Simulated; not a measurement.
**Angle-resolved view of the (111) face of rock-salt LuP (6-atom slab)**

Aim: the bands that angle-resolved photoemission would see on the (111) face of rock-salt LuP (6-atom slab), and the vacuum level.

Calculated with an electronic-structure code; DFT, PBEsol, plane-wave PAW, default files, scalar-relativistic, in the first sound run; inputs show where later runs differ.

## 1. The starting structure

The structure is cubic, space group Fm-3m (No. 225). The conventional cell has a = 5.524 Å, b = 5.524 Å, c = 5.524 Å, α = 90.00°, β = 90.00°, γ = 90.00°. Nearest to Lu lie 6 P at 2.76 Å. Nearest to P lie 6 Lu at 2.76 Å. Farther neighbours are not listed.

## 2. The crystal that the slab is cut from

The crystal itself, as given and without relaxation, is the reference for what the surface changes.

Input file input.yaml:

```yaml
crystal:
  lattice:
    - [0.0, 2.7618574834, 2.7618574834]
    - [2.7618574834, 0.0, 2.7618574834]
    - [2.7618574834, 2.7618574834, 0.0]
  atoms:
    - { symbol: Lu, position: [0.0, 0.0, 0.0] }
    - { symbol: P, position: [0.5, 0.5, 0.5] }
kpoints:
  mp_grid: { grid: [8, 8, 8] }
scf:
  occupations: { method: fermi_dirac, width: 0.05 }
  n_extra_bands: 4
hamiltonian:
  xc: pbesol
  pseudopotentials: { kind: paw }
output:
  forces: true
  stress: true
```

Started as:

```
$ dft run input.yaml --threads 4 --pin off --max-ram 12288MiB --backend cpu --events-out ev --progress --plain --runs-dir out
```

Numbers of over 12 decimals in the logs are rounded to 6 here.

The log of the run:

```text
scf.n_extra_bands = 4 over 15 filled bands (N_el = 30.0): the run solves 19 bands
Engine: dft, x86_64-unknown-linux-gnu
Pseudopotentials: kind: paw
Pseudopotential: Lu, paw, valence charge 25, recommended cutoff 420 eV (normal), Lu.paw
Pseudopotential: P, paw, valence charge 5, recommended cutoff 420 eV (normal), P.paw
Functional definition: PBEsol
  exchange = pbesol_x
  correlation = pbesol_c
Crystal: 2 atoms, lattice volume = 42.134 Å³
Basis set: ecut = 420 eV, 869 PW (Γ), exchange–correlation on 54×54×54 points (8 copies of the dense FFT grid, shifted against one another)
Bands: 19, of which v1, the nominal top of the filled ones, is band 15 counted from 1 (14 counted from 0)
Symmetry: 48 space group operations
Space group: Fm-3m (ITA 225), of the structure as read, at distance tolerance 3.5e-5 Å
k-points: 29 of 512
Non-local potential: Lu, projectors of the file, l = 0: 3, l = 1: 2, l = 2: 2, l = 3: 3
Non-local potential: P, projectors of the file, l = 0: 2, l = 1: 2, l = 2: 2
PAW form: soft (Blöchl's): semilocal exchange-correlation on the pseudo side does not see the compensation charge
PAW frozen core: Lu, regenerated for the run's functional, and the local potential with it (the file was generated under x = pbe(κ = 0.804, μ = 0.219515), c = pbe(β = 0.066725))
PAW frozen core: P, regenerated for the run's functional, and the local potential with it (the file was generated under x = pbe(κ = 0.804, μ = 0.219515), c = pbe(β = 0.066725))
PAW one-centre angular grid: Lu, 590 points (default); XC on 64 Gauss nodes
PAW one-centre angular grid: P, 110 points (default); XC on 64 Gauss nodes
Initial density: superposition of atomic densities (neutral atoms: chi_scale 0, normalization atom), corrected by the library's trained network
Initial wavefunctions: pseudopotential atomic-orbital guess
Functional: x = pbesol(κ = 0.804, μ = 0.123457), c = pbesol(β = 0.046)
SCF iter   1: F=—  HF=-15354.727422 eV  |F-HF|=—  |Δ(HF+E_count)|=         —  Δρ=3.42e-3  dr2=8.64e-3  ethr=1.77e-3  ⟨swp⟩=5.7  Hψ=3153  notcnv=0
preconditioner: auto → none  [insulator: Δε(μ)=0.308 eV  Ē_g=12.899 eV  σ=0.050 eV  W_gap=0.55  n_scr=14 (ndim 8)  ℏωp=30.3 eV  f_vac=0.000  D(μ)=0.28/eV (n_scr^D=0)  ε∞_Penn≈6.5]
SCF iter   2: F=—  HF=-15354.723762 eV  |F-HF|=—  |Δ(HF+E_count)|=   3.66e-3  Δρ=9.71e-4  dr2=4.16e-4  ethr=2.88e-5  ⟨swp⟩=2.7  Hψ=1413  notcnv=0
SCF iter   3: F=—  HF=-15354.723670 eV  |F-HF|=—  |Δ(HF+E_count)|=   9.12e-5  Δρ=4.82e-4  dr2=4.15e-5  ethr=1.39e-6  ⟨swp⟩=2.2  Hψ=985  notcnv=0
SCF iter   4: F=—  HF=-15354.723695 eV  |F-HF|=—  |Δ(HF+E_count)|=   2.45e-5  Δρ=1.83e-4  dr2=1.05e-5  ethr=1.38e-7  ⟨swp⟩=3.1  Hψ=1309  notcnv=0
SCF iter   5: F=—  HF=-15354.723682 eV  |F-HF|=—  |Δ(HF+E_count)|=   1.27e-5  Δρ=4.58e-5  dr2=9.20e-7  ethr=3.51e-8  ⟨swp⟩=3.0  Hψ=1172  notcnv=0
SCF iter   6: F=-15354.723682 eV  HF=-15354.723682 eV  |F-HF|=5.08e-8  |Δ(HF+E_count)|=   1.22e-7  Δρ=1.32e-5  dr2=6.53e-8  ethr=3.33e-10  ⟨swp⟩=6.8  Hψ=3030  notcnv=0
SCF 1 converged in 6 iterations: F = -15354.723682 eV  dr2 = 6.53e-8
  greatest PAW one-centre occupation: 0.998 electrons in one spin orbital (limit 2), on the Lu atom at site 0 (counted from 0), in its partial waves of l = 0
SCF converged after 6 iterations
Free energy (F): -15354.723682 eV
Harris-Foulkes:  -15354.723682 eV  (|F-HF|=5.08e-8)
Internal energy: -15354.721537 eV  (E = F + TS)
E sigma→0 (E₀):  -15354.722609 eV
Entropy (-TS):   -0.002145 eV (-1.073 meV/atom)
Fermi energy:    12.339228 eV
--- Per-component energies (eV) ---
  E_band       = 7.613415
  E_kinetic    = 490.694485
  E_local      = -7147.498525  (includes V_loc(G=0)·N_el)
  E_nonlocal   = 614.886634
  E_hartree    = 3013.443158
  E_xc         = -279.088372
  E_vxc        = -320.279078  (∫ρ·V_xc dr)
  E_paw        = -7808.841542  (= ΣΔE_a)
  E_vpaw       = 342.924443  (= ΣTr[D̂ρ^β])
  E_aug_tail   = 0.000038  (compensation charges beyond the density's cutoff)
  E_ewald      = -4239.555676
  E_core_change = 1.238264  (= ΣΔE_core)
  E_smearing   = -0.002145  (= −TS)
  E_closure    = -0.000000  (closes the sum)
  Σ components = -15354.723682   (vs F -15354.723682, Δ=0.00e0)
--- Forces (eV/Å), atoms counted from 1 ---
  atom   1  Lu    -0.00000000     0.00000000     0.00000000
  atom   2  P      0.00000000     0.00000000    -0.00000000
  max |Σ_I F_I| component: 1.02e-30 eV/Å
--- Stress (GPa, compression-positive) ---
       -3.632277      -0.000000       0.000000
        0.000000      -3.632277      -0.000000
        0.000000      -0.000000      -3.632277
  P = ⅓ Tr σ = -3.6323 GPa (-36.323 kbar)
```

It took 1.4 s on 4 threads of Intel Xeon 6975P-C (Granite Rapids), shared host; peak memory 0.39 GiB.

Reading the cycles: dr2 is the Hartree energy of the density residual (eV), the measure of convergence; HF is the Harris–Foulkes estimate of the energy, which meets the free energy F at convergence.

This step gave:

- free energy: -15354.7237 eV
- energy at zero smearing: -15354.7226 eV
- smearing term TS: 0.002145 eV
- Fermi energy: 12.34 eV
- symmetry operations: 48
- pressure: -3.632 GPa

At this lattice the functional leaves a pressure of -3.6 GPa, which narrows the bands against the functional's own equilibrium.

The run ends at a pressure of -3.63 GPa.

## 3. Relaxation

System of this step: LuP. The cell holds 6 atoms: 3 Lu and 3 P. Its edges and angles: a = 3.906 Å, b = 3.906 Å, c = 21.973 Å, α = 90.0°, β = 90.0°, γ = 60.0°. It derives from LuP. How the cell was made: stoichiometric; faces unlike. Regions: L1, 1 atom (1 Lu); L2, 1 atom (1 P); L3, 1 atom (1 Lu); mid, 1 atom (1 P); rest, 2 atoms (1 Lu and 1 P). Vacuum lies along c.

Levels and vacuum steps follow bond lengths, so the atoms are relaxed first. 2 atoms are held to stand for the bulk. A dipole correction cancels the field between unlike faces.

Input file input.yaml:

```yaml
crystal:
  lattice:
    - [3.9058563104, 0.0, 0.0]
    - [1.9529281552, 3.3825707883, 0.0]
    - [0.0, 0.0, 21.9727958075]
  atoms:
    - { symbol: Lu, position: [0.0, 0.0, 0.681424246] }
    - { symbol: P, position: [0.666666667, 0.666666667, 0.608854547] }
    - { symbol: Lu, position: [0.333333333, 0.333333333, 0.536284849] }
    - { symbol: P, position: [0.0, 0.0, 0.463715151] }
    - { symbol: Lu, position: [0.666666667, 0.666666667, 0.391145453] }
    - { symbol: P, position: [0.333333333, 0.333333333, 0.318575754] }
kpoints:
  mp_grid: { grid: [12, 12, 1] }
scf:
  occupations: { method: fermi_dirac, width: 0.05 }
  n_extra_bands: 8
hamiltonian:
  xc: pbesol
  pseudopotentials: { kind: paw }
output:
  forces: true
  write_potential: true
  volumetric_format: []
efield:
  axis: 3
  dipole_correction: true
relax:
  f_tol: 0.03
  max_steps: 45
  constraints: [{ sites: [4, 5] }]
```

The log of the run:

```text
[...]
Crystal: 6 atoms, lattice volume = 290.301 Å³
Basis set: ecut = 420 eV, 5761 PW (Γ), exchange–correlation on 54×54×300 points (8 copies of the dense FFT grid, shifted against one another)
Bands: 53, of which v1, the nominal top of the filled ones, is band 45 counted from 1 (44 counted from 0)
Symmetry: 6 space group operations
[...]
k-points: 19 of 144 (time reversal used)
[...]
SCF iter   1: F=—  HF=-46059.238680 eV  |F-HF|=—  |Δ(HF+E_count)|=         —  Δρ=3.39e-3  dr2=2.50e-1  ethr=1.77e-3  p=0.191 e·Å  D=1.19e-1 V/Å  ΔV_dip=-2.61 eV  dr2_dipole=7.51e-2  V_vac-E_F(+/−)=3.78/6.39 eV  ⟨swp⟩=9.2  Hψ=4752  notcnv=0  defer=11
efield: sawtooth ramp at fractional position 0.9500 (placed from the atoms, in the widest stretch of the axis that holds none; the zero of the levels goes with the place), width 0.1000; the density the first Hamiltonian is built on has a dipole p = 0.191 e·Å; the dipole correction subtracts the counter field D = 1.19e-1 V/Å, which shifts the + side's vacuum level by -2.61 eV against the − side's; the planar-averaged density in the ramp window peaks in size at 4.9e-5 e/Å³
[...]
SCF iter   2: F=—  HF=-46059.219817 eV  |F-HF|=—  |Δ(HF+E_count)|=   1.89e-2  Δρ=2.31e-3  dr2=8.21e-2  ethr=2.77e-4  p=0.171 e·Å  D=1.07e-1 V/Å  ΔV_dip=-2.34 eV  dr2_dipole=4.19e-2  V_vac-E_F(+/−)=3.91/6.25 eV  ⟨swp⟩=3.8  Hψ=2294  notcnv=0  defer=32
[...]
SCF iter   7: F=-46059.213529 eV  HF=-46059.213561 eV  |F-HF|=3.19e-5  |Δ(HF+E_count)|=   8.32e-6  Δρ=3.95e-5  dr2=1.89e-5  ethr=2.50e-8  p=0.169 e·Å  D=1.05e-1 V/Å  ΔV_dip=-2.31 eV  dr2_dipole=5.41e-6  V_vac-E_F(+/−)=3.96/6.27 eV  ⟨swp⟩=17.0  Hψ=15832  notcnv=0
WARN: efield: at this solve's end the planar-averaged density reaches 4.76e-5 e/Å³ inside the ramp window [0.9045, 0.0955] (bound 1e-5 e/Å³); the window's nearer edge stands 4.90 Å from this solve's nearest atom along the axis. Its work functions, free energy, forces, stress, dipole, levels and responses can be off, and this figure does not tell by how much. A short vacuum, a low `basis.ecutwfc` or `basis.ecutrho_ratio` and negative occupations (`scf.occupations.method`) can put density there. See the manual's quickstart, § The vacuum guard
SCF 1 converged in 7 iterations: F = -46059.213529 eV  dr2 = 1.89e-5
[...]
relax step   1: F+E_penalty+E_count = -46059.21352890 eV  Δ(F+E_penalty+E_count) = +0.000e0 eV  max|allowed force component| = 8.334e-1 eV/Å  Δτ_max = 0.0000 Å  (7 SCF iters, dr2 threshold 2.25e-5 eV, accepted)
[...]
iter 1 solved again at ethr=2.45e-4 eV; its pass at ethr=3.10e-3 eV (dr2=2.21e-1 eV) is discarded
SCF iter   1: F=—  HF=-46059.348204 eV  |F-HF|=—  |Δ(HF+E_count)|=         —  Δρ=5.37e-3  dr2=2.16e-1  ethr=2.45e-4  p=0.169 e·Å  D=1.05e-1 V/Å  ΔV_dip=-2.31 eV  dr2_dipole=1.17e-1  V_vac-E_F(+/−)=3.92/6.23 eV  ⟨swp⟩=2.5  Hψ=5668  notcnv=0  defer=26
efield: sawtooth ramp at fractional position 0.9500 (handed on by an earlier solve), width 0.1000; the density the first Hamiltonian is built on has a dipole p = 0.169 e·Å; the dipole correction subtracts the counter field D = 1.05e-1 V/Å, which shifts the + side's vacuum level by -2.31 eV against the − side's; the planar-averaged density in the ramp window peaks in size at 3.1e-5 e/Å³
[...]
SCF iter   2: F=—  HF=-46059.349910 eV  |F-HF|=—  |Δ(HF+E_count)|=   1.71e-3  Δρ=3.49e-3  dr2=1.46e-1  ethr=2.40e-4  p=0.174 e·Å  D=1.08e-1 V/Å  ΔV_dip=-2.38 eV  dr2_dipole=4.35e-2  V_vac-E_F(+/−)=3.88/6.25 eV  ⟨swp⟩=4.5  Hψ=2171  notcnv=0  defer=26
[...]
SCF iter   8: F=-46059.331828 eV  HF=-46059.331867 eV  |F-HF|=3.96e-5  |Δ(HF+E_count)|=   1.26e-5  Δρ=6.56e-5  dr2=1.16e-5  ethr=4.82e-8  p=0.165 e·Å  D=1.03e-1 V/Å  ΔV_dip=-2.26 eV  dr2_dipole=2.14e-9  V_vac-E_F(+/−)=3.98/6.25 eV  ⟨swp⟩=17.7  Hψ=15447  notcnv=0
[...]
SCF 2 converged in 8 iterations: F = -46059.331828 eV  dr2 = 1.16e-5
relax step   2: F+E_penalty+E_count = -46059.33182768 eV  Δ(F+E_penalty+E_count) = -1.183e-1 eV  max|allowed force component| = 1.722e-1 eV/Å  Δτ_max = 0.1943 Å  (8 SCF iters, dr2 threshold 4.34e-5 eV, accepted)
SCF iter   1: F=—  HF=-46059.376172 eV  |F-HF|=—  |Δ(HF+E_count)|=         —  Δρ=5.55e-3  dr2=8.81e-1  ethr=3.09e-3  p=0.165 e·Å  D=1.03e-1 V/Å  ΔV_dip=-2.26 eV  dr2_dipole=4.47e-1  V_vac-E_F(+/−)=3.95/6.21 eV  ⟨swp⟩=5.8  Hψ=3155  notcnv=0  defer=1
[...]
SCF iter  10: F=-46059.336483 eV  HF=-46059.336483 eV  |F-HF|=4.62e-7  |Δ(HF+E_count)|=   9.34e-7  Δρ=1.12e-5  dr2=4.43e-7  ethr=2.06e-9  p=0.159 e·Å  D=9.92e-2 V/Å  ΔV_dip=-2.18 eV  dr2_dipole=3.14e-8  V_vac-E_F(+/−)=3.99/6.17 eV  ⟨swp⟩=13.5  Hψ=12248  notcnv=0
[...]
SCF 3 converged in 10 iterations: F = -46059.336483 eV  dr2 = 4.43e-7
relax step   3: F+E_penalty+E_count = -46059.33648260 eV  Δ(F+E_penalty+E_count) = -4.655e-3 eV  max|allowed force component| = 8.578e-2 eV/Å  Δτ_max = 0.1505 Å  (10 SCF iters, dr2 threshold 1.85e-6 eV, accepted)
SCF iter   1: F=—  HF=-46059.346717 eV  |F-HF|=—  |Δ(HF+E_count)|=         —  Δρ=2.14e-3  dr2=1.26e-1  ethr=1.32e-3  p=0.159 e·Å  D=9.92e-2 V/Å  ΔV_dip=-2.18 eV  dr2_dipole=6.06e-2  V_vac-E_F(+/−)=4.01/6.19 eV  ⟨swp⟩=5.1  Hψ=2331  notcnv=0  defer=28
[...]
SCF iter  11: F=-46059.340977 eV  HF=-46059.340977 eV  |F-HF|=3.15e-8  |Δ(HF+E_count)|=   2.06e-8  Δρ=1.67e-6  dr2=2.46e-8  ethr=1.11e-10  p=0.161 e·Å  D=1.00e-1 V/Å  ΔV_dip=-2.21 eV  dr2_dipole=9.01e-9  V_vac-E_F(+/−)=3.99/6.20 eV  ⟨swp⟩=11.4  Hψ=9639  notcnv=0
[...]
SCF 4 converged in 11 iterations: F = -46059.340977 eV  dr2 = 2.46e-8
relax step   4: F+E_penalty+E_count = -46059.34097716 eV  Δ(F+E_penalty+E_count) = -4.495e-3 eV  max|allowed force component| = 2.102e-2 eV/Å  Δτ_max = 0.0554 Å  (11 SCF iters, accepted)
NSCF: frozen V_eff on 19 k-points
the band table was solved once a step of the walk had ended and its energy, with any forces and stress, was formed, with the checks that follow a solve (6228 applications of the Hamiltonian). They found nothing against the state; the energy, forces and stress were not computed again (output.eigenvalues in the input reference)
WARN: The output density's exchange-correlation potential varies sharply where the density is thin. Do not read a vacuum level from v_tot or v_xc, or from such a field of the output density. On a cell that repeats whose density bears no net charge and no dipole along the vacuum's axis use v_es (v_loc + v_h of the components); under efield.dipole_correction with no amplitude use v_es + v_field, which holds any externa [...]
SCF converged after 11 iterations
Free energy (F): -46059.340977 eV
[...]
Internal energy: -46059.288355 eV  (E = F + TS)
E sigma→0 (E₀):  -46059.314666 eV
Entropy (-TS):   -0.052622 eV (-8.770 meV/atom)
Fermi energy:    2.736141 eV
Dipole field:    D = 0.100266 V/Å  (p = 0.160857 e·Å, saw-weighted, corrected)
Work function:   Φ+ = 3.9940 eV   Φ− = 6.1976 eV
Levels:          The Fermi level and band energies are counted from a zero that moves with the ramp; work functions are not
Vacuum region:   at the solve's end the planar-averaged density reaches 3.26e-5 e/Å³ inside the ramp window [0.9045, 0.0955] (bound 1e-5 e/Å³)
[...]
--- Forces (eV/Å), atoms counted from 1 ---
  atom   1  Lu     0.00000000     0.00000000     0.01544128
  atom   2  P      0.00000000     0.00000000     0.00954551
  atom   3  Lu    -0.00000000     0.00000000    -0.02102106
  atom   4  P     -0.00000000     0.00000000     0.00850685
  atom   5  Lu     0.00000000     0.00000000    -0.61358270
  atom   6  P      0.00000000    -0.00000000     0.60114363
  max |Σ_I F_I| component: 3.35e-5 eV/Å
--- Band table (eV; the first three rows and the last of 19) ---
  k-point 0: bands = [... 41 lower, 1.3593, 1.9794, 2.7708, 3.1884, 3.1884, 4.0629, 4.0629, 4.4072, ... 4 higher]
  k-point 1: bands = [... 41 lower, 1.3272, 2.1198, 2.5330, 3.1174, 3.1374, 3.8853, 4.0923, 4.3162, ... 4 higher]
  k-point 2: bands = [... 41 lower, 1.2373, 1.9250, 2.3602, 2.8647, 3.0112, 3.4962, 4.2090, 4.3122, ... 4 higher]
  k-point 18: bands = [... 41 lower, 0.4589, 1.1895, 1.5907, 2.3616, 2.9719, 3.6145, 4.7200, 5.2231, ... 4 higher]
--- Relaxed structure (4 steps of the walk, 4 accepted, 0 SCFs on fresh bases) ---
  F+E_penalty+E_count = -46059.34097716 eV   max|allowed force component| = 2.102e-2 eV/Å
  atoms:
    - { symbol: Lu, position: [0, 0.0, 0.667976] }
    - { symbol: P, position: [0.666667, 0.666667, 0.604946] }
    - { symbol: Lu, position: [0.333333, 0.333333, 0.530233] }
    - { symbol: P, position: [0, 0.0, 0.463619] }
    - { symbol: Lu, position: [0.666667, 0.666667, 0.391145] }
    - { symbol: P, position: [0.333333, 0.333333, 0.318576] }
```

Elapsed: 18 s, on 4 threads; peak memory 0.81 GiB; 70 s of CPU time.

Step by step:

| step | energy less that of the first step (eV) | largest force component (eV/Å) |
| --- | --- | --- |
| 1 | 0.0000 | 0.8334 |
| 2 | -0.1183 | 0.1722 |
| 3 | -0.1230 | 0.0858 |
| 4 | -0.1274 | 0.0210 |

Forces are held to the 6 operations that the run works with; a distortion that breaks them can't arise in this run.

The atoms that moved most (Å):

| atom | dx | dy | dz | length |
| --- | --- | --- | --- | --- |
| Lu1 | 0.000 | 0.000 | -0.295 | 0.295 |
| Lu3 | 0.000 | 0.000 | -0.133 | 0.133 |
| P2 | 0.000 | 0.000 | -0.086 | 0.086 |

Final coordinates:

```xyz
6
Lattice="3.9059 0.0000 0.0000 1.9529 3.3826 0.0000 0.0000 0.0000 21.9728" Properties=species:S:1:pos:R:3
Lu    0.0000    0.0000   14.6773
P     3.9059    2.2550   13.2924
Lu    1.9529    1.1275   11.6507
P     0.0000    0.0000   10.1870
Lu    3.9059    2.2550    8.5946
P     1.9529    1.1275    7.0000
```

This step gave:

| Property | Result |
| --- | --- |
| free energy | -46059.3410 eV |
| energy at zero smearing | -46059.3147 eV |
| smearing term TS | 0.05262 eV |
| Fermi energy | 2.736 eV |
| symmetry operations | 6 |
| work function, upper face | 3.992 eV |
| work function, lower face | 6.199 eV |

The relaxation ends 21 meV an atom lower, with a largest force component of 0.021 eV/Å on the free atoms.

(Part 1 of 4 ends here.)

[Logs are printed without paths, hosts, clocks, repeated set-up lines and the standing remarks that a program may print on its own settings, such as how far it seeks lower states.]

[Hosts, paths, dates, database ids (printed as entryN), source tags and the programs' standing remarks are cut or masked in the printed files.]

[Maps of the electrostatic potential energy from the program leave out the sawtooth potential of an applied field or a dipole correction, so their vacuum need not be flat; work functions include it.]
